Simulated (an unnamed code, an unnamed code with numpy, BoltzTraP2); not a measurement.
# Carriers in AlN, part 3 of 4

How do electrons and holes move in AlN? Find the band edges, their curvature and the transport coefficients against doping.

unnamed code; DFT LDA, scalar-relativistic, plane waves, PAW.

So far. Step 5 (Band mesh and path): On this path the gap is direct, 4.42 eV, with the valence top at Γ and the conduction bottom at Γ. Step 7 (Effective masses): The refined gap is 4.417 eV, within a few meV of the value on the ground-state mesh.

The database entry behind the starting cell differs from later determinations by our own check (inner coordinate u about 0.002 short), so it need not match the best structure at ambient conditions.

### 8. Transport from the interpolated bands

Boltzmann transport with one relaxation time: doping only moves the chemical potential, and τ drops out of the Seebeck and Hall coefficients.

This step: DFT LDA, scalar-relativistic, plane waves, PAW (unnamed code with numpy post-processing).

This step gave:

* hole density-of-states mass at 300 K: 1.77 m_e, all valleys
* electron density-of-states mass at 300 K: 0.324 m_e, all valleys; rough where light
* gap used: 4.417 eV

Rigid bands, constant relaxation time; rows that the mesh does not resolve are left out; y agrees with x. Transport, by row, the first 40 of 48 rows:

```
T (K)  doping (cm^-3, + holes)  mu - E_VBM (eV)  S x (uV/K)  S z (uV/K)  sigma/tau x (1/(Ω m s))  sigma/tau z (1/(Ω m s))  kappa_e/tau x (W/(m K s))  kappa_e/tau z (W/(m K s))  S² sigma/tau x (W/(m K² s))  S² sigma/tau z (W/(m K² s))  R_H, B along z (cm³/C)  Lorenz number (1e-8 V²/K²)  conductivity mass (m_e)  minority/majority carriers  mean S with tau ~ 1/DOS (uV/K)
  300                 -1.00e21            5.015       -50.1       -59.9                  5.35e19                  6.84e19                    3.93e14                    5.00e14                      1.34e11                      2.45e11                -0.00626                        2.45                    0.482                    3.30e-86                            -2.1
  300                 -3.00e20            4.858       -31.5       -35.1                  2.02e19                  2.11e19                    1.63e14                    1.80e14                      2.00e10                      2.60e10                 -0.0209                        2.74                    0.413                    4.80e-83                            13.2
  300                 -1.00e20            4.645       -45.9         -46                  7.64e18                  7.95e18                    5.39e13                    5.59e13                      1.61e10                      1.69e10                 -0.0625                        2.35                    0.364                    5.40e-79                           -26.6
  300                 -3.00e19            4.518       -94.6       -94.4                  2.45e18                  2.54e18                    1.59e13                    1.65e13                      2.19e10                      2.27e10                  -0.208                        2.16                    0.341                    2.50e-76                           -62.1
  300                 -1.00e19            4.455      -163.9      -163.6                  8.35e17                  8.69e17                    4.98e12                    5.18e12                      2.24e10                      2.33e10                  -0.625                        1.99                    0.333                    8.40e-75                          -122.1
  300                 -3.00e18            4.411        -257      -256.5                  2.53e17                  2.63e17                    1.43e12                    1.49e12                      1.67e10                      1.73e10                   -2.09                        1.89                     0.33                    1.60e-73                          -210.4
  300                 -1.00e18            4.379      -348.4      -347.8                  8.44e16                  8.80e16                    4.70e11                    4.90e11                      1.02e10                      1.06e10                   -6.26                        1.86                    0.329                    1.60e-72                            -300
  300                 -1.00e17            4.318      -545.3      -544.7                  8.44e15                  8.81e15                    4.67e10                    4.87e10                       2.51e9                       2.61e9                   -62.6                        1.84                    0.329                    1.70e-70                          -496.1
  300                  1.00e17            0.165       781.6       743.3                  7.92e14                  6.89e15                     4.87e9                    3.25e10                       4.84e8                       3.81e9                    57.9                        1.66                    0.997                    1.70e-70                             700
  300                  1.00e18           0.1053       583.3       545.1                  7.92e15                  6.88e16                    4.88e10                    3.25e11                       2.70e9                      2.05e10                    5.78                        1.66                    0.998                    1.70e-72                           501.8
  300                  3.00e18           0.0766       488.9       450.7                  2.38e16                  2.06e17                    1.47e11                    9.74e11                       5.68e9                      4.18e10                    1.93                        1.67                        1                    1.90e-73                           407.5
  300                  1.00e19           0.0445         386       348.1                  7.94e16                  6.80e17                    4.92e11                    3.25e12                      1.18e10                      8.24e10                   0.577                        1.68                     1.01                    1.70e-74                           305.1
  300                  3.00e19           0.0133       293.8       256.7                  2.39e17                  1.98e18                    1.50e12                    9.73e12                      2.06e10                      1.31e11                   0.191                        1.72                     1.03                    1.70e-75                           214.3
  300                  1.00e20          -0.0272       199.2       163.6                  8.04e17                  6.10e18                    5.26e12                    3.20e13                      3.19e10                      1.63e11                  0.0566                        1.84                      1.1                    1.00e-76                           124.1
  300                  3.00e20          -0.0799       126.8          93                  2.47e18                  1.55e19                    1.73e13                    9.02e13                      3.97e10                      1.34e11                  0.0189                        2.04                     1.24                    4.50e-78                            61.2
  300                  1.00e21          -0.1763        85.2          41                  8.56e18                  3.54e19                    7.26e13                    2.43e14                      6.22e10                      5.96e10                 0.00718                        2.46                     1.61                    3.20e-80                             1.9
  600                 -1.00e21            4.997       -89.4      -102.6                  5.25e19                  6.76e19                    8.11e14                    1.01e15                      4.19e11                      7.12e11                 -0.0063                        2.54                    0.489                    2.00e-43                            29.1
  600                 -3.00e20            4.825       -78.4       -91.3                  1.96e19                  2.13e19                    3.62e14                    4.33e14                      1.20e11                      1.77e11                 -0.0211                        3.19                     0.42                    1.90e-41                             7.9
  600                 -1.00e20            4.633       -92.4       -94.3                  7.49e18                  7.81e18                    1.07e14                    1.16e14                      6.39e10                      6.94e10                 -0.0626                        2.42                    0.371                    2.30e-39                           -51.8
  600                 -3.00e19            4.496      -162.6      -163.2                  2.38e18                  2.47e18                    2.93e13                    3.11e13                      6.29e10                      6.59e10                  -0.209                        2.07                    0.351                    1.10e-37                          -117.6
  600                 -1.00e19            4.414      -245.9      -246.2                  8.08e17                  8.40e17                    9.39e12                    9.92e12                      4.88e10                      5.09e10                  -0.626                        1.95                    0.344                    1.60e-36                          -196.5
  600                 -3.00e18            4.343      -345.4      -345.5                  2.44e17                  2.54e17                    2.77e12                    2.92e12                      2.91e10                      3.03e10                   -2.09                         1.9                    0.342                    2.10e-35                            -294
  600                 -1.00e18            4.284      -438.8      -438.9                  8.14e16                  8.47e16                    9.18e11                    9.67e11                      1.57e10                      1.63e10                   -6.26                        1.89                    0.341                    2.00e-34                          -386.8
  600                 -1.00e17            4.163      -636.7      -636.8                  8.15e15                  8.48e15                    9.15e10                    9.65e10                       3.30e9                       3.44e9                   -62.6                        1.88                    0.341                    2.10e-32                          -584.4
  600                  1.00e17            0.391       908.9       838.4                  8.41e14                  4.87e15                    1.43e10                    4.64e10                       6.95e8                       3.42e9                    66.7                        1.91                     1.29                    2.10e-32                             789
  600                  1.00e18           0.2719       710.6       640.1                  8.42e15                  4.87e16                    1.43e11                    4.64e11                       4.25e9                      1.99e10                    6.67                        1.91                     1.29                    2.10e-34                           590.7
  600                  3.00e18           0.2149       616.1       545.5                  2.52e16                  1.46e17                    4.29e11                    1.39e12                       9.58e9                      4.34e10                    2.22                        1.91                     1.29                    2.30e-35                           496.1
  600                  1.00e19           0.1521       512.8       442.2                  8.42e16                  4.84e17                    1.43e12                    4.64e12                      2.22e10                      9.46e10                   0.668                        1.92                      1.3                    2.00e-36                           392.8
  600                  3.00e19           0.0936       419.7       348.9                  2.53e17                  1.43e18                    4.32e12                    1.39e13                      4.46e10                      1.74e11                   0.224                        1.94                     1.31                    2.20e-37                           299.5
  600                  1.00e20           0.0258       321.1       249.6                  8.49e17                  4.57e18                    1.46e13                    4.59e13                      8.75e10                      2.85e11                   0.068                           2                     1.35                    1.80e-38                             200
  600                  3.00e20          -0.0457       240.3       166.7                  2.59e18                  1.23e19                    4.54e13                    1.34e14                      1.50e11                      3.41e11                  0.0237                        2.15                     1.45                    1.50e-39                             116
  600                  1.00e21          -0.1476       175.8        98.6                  9.04e18                  3.05e19                    1.55e14                    4.05e14                      2.79e11                      2.97e11                 0.00823                        2.45                     1.74                    6.20e-41                            38.5
  900                 -1.00e21            4.968      -122.2      -134.8                  5.11e19                  6.59e19                    1.22e15                    1.47e15                      7.64e11                      1.20e12                -0.00636                        2.58                    0.503                    6.50e-29                            28.5
  900                 -3.00e20             4.78      -128.2      -146.7                  1.87e19                  2.11e19                    5.51e14                    6.69e14                      3.07e11                      4.54e11                 -0.0214                        3.37                    0.434                    2.40e-27                           -10.6
  900                 -1.00e20            4.604      -149.6      -159.3                  7.13e18                  7.59e18                    1.83e14                    2.19e14                      1.60e11                      1.93e11                 -0.0634                        2.98                    0.387                    7.10e-26                             -76
  900                 -3.00e19            4.455      -222.8      -228.5                  2.27e18                  2.38e18                    5.04e13                    5.86e13                      1.13e11                      1.24e11                   -0.21                        2.56                    0.367                    1.60e-24                            -158
  900                 -1.00e19            4.352      -308.5      -313.1                  7.69e17                  8.06e17                    1.62e13                    1.87e13                      7.32e10                      7.91e10                  -0.631                        2.42                    0.361                    1.80e-23                          -244.2
  900                 -3.00e18            4.252      -409.1      -413.3                  2.32e17                  2.43e17                    4.79e12                    5.50e12                      3.89e10                      4.16e10                    -2.1                        2.37                    0.358                    2.20e-22                          -344.7
  900                 -1.00e18            4.165      -502.8        -507                  7.75e16                  8.12e16                    1.59e12                    1.82e12                      1.96e10                      2.09e10                    -6.3                        2.35                    0.358                    2.00e-21                          -438.4
  900                 -1.00e17            3.985      -700.8        -705                  7.76e15                  8.13e15                    1.59e11                    1.82e11                       3.81e9                       4.04e9                     -63                        2.35                    0.357                    2.10e-19                          -636.4
```

Mean of the diagonal. Table of Seebeck coefficient by p-type doping:

```
p-type doping (cm^-3)  300 K (μV/K)  600 K (μV/K)  900 K (μV/K)
               1.0e17           769           885           974
               1.0e18           571           687           776
               3.0e18           476           593           682
               1.0e19           373           489           578
               3.0e19           281           396           484
               1.0e20           187           297           383
               3.0e20           116           216           296
               1.0e21          70.5           150           214
```

Table of density of states by energy, zero at the valence-band maximum; read off at these points:

```
energy (eV)  density of states (states/eV/cell)
       -1.4                                2.95
       -1.2                                3.67
       -1.0                                4.23
       -0.8                                4.57
       -0.6                                2.41
       -0.4                                1.60
       -0.2                               0.452
        0.0                              0.0395
        0.2                                   0
        0.4                                   0
        0.6                                   0
        0.8                                   0
        1.0                                   0
        1.2                                   0
        1.4                                   0
        1.6                                   0
        1.8                                   0
        2.0                                   0
        2.2                                   0
        2.4                                   0
        2.6                                   0
        2.8                                   0
        3.0                                   0
        3.2                                   0
        3.4                                   0
        3.6                                   0
        3.8                                   0
        4.0                                   0
        4.2                                   0
        4.4                             0.00150
        4.6                              0.0240
        4.8                               0.041
        5.0                               0.319
        5.2                               0.616
        5.4                                1.02
        5.6                                1.42
        5.8                                1.60
```

Settings: bands on 24×24×12 points, 2656 star functions (5 a point), sums on 135×135×72; no shift of the gap.

The thermal density-of-states mass of electrons, 0.32 mₑ, agrees with 0.32 mₑ from the curvature and the valley count.

Wall times in the study that this comes from, which may hold more runs than are used here (unnamed code, LDA, AlN, 4 atoms, cutoff 420 eV), all on 2 threads of Arm Neoverse V2, shared host:

| run | k-mesh | dense mesh | runs | wall time |
| --- | --- | --- | --- | --- |
| SCF | 6×6×4 | – | 1 | 1 s |
| cell relaxation | 9×9×6 | – | 2 | 2.6 to 10 s each |
| SCF, dense-mesh levels and bands, from a saved state | 9×9×6 | 24×24×12 | 1 | 11 s |
| SCF and states at listed k-points, from a saved state | 9×9×6 | – | 2 | 2 to 6.2 s each |

(Part 3 of 4 ends here.)

[Launcher and loader lines and one remark on files are left out of these logs.]

[Logs are printed without paths, hosts, clocks, repeated set-up lines and the standing remarks that a program may print on its own settings, such as how far it seeks lower states.]

[Hosts, paths, dates, database ids (printed as entryN), source tags and the programs' standing remarks are cut or masked in the printed files.]
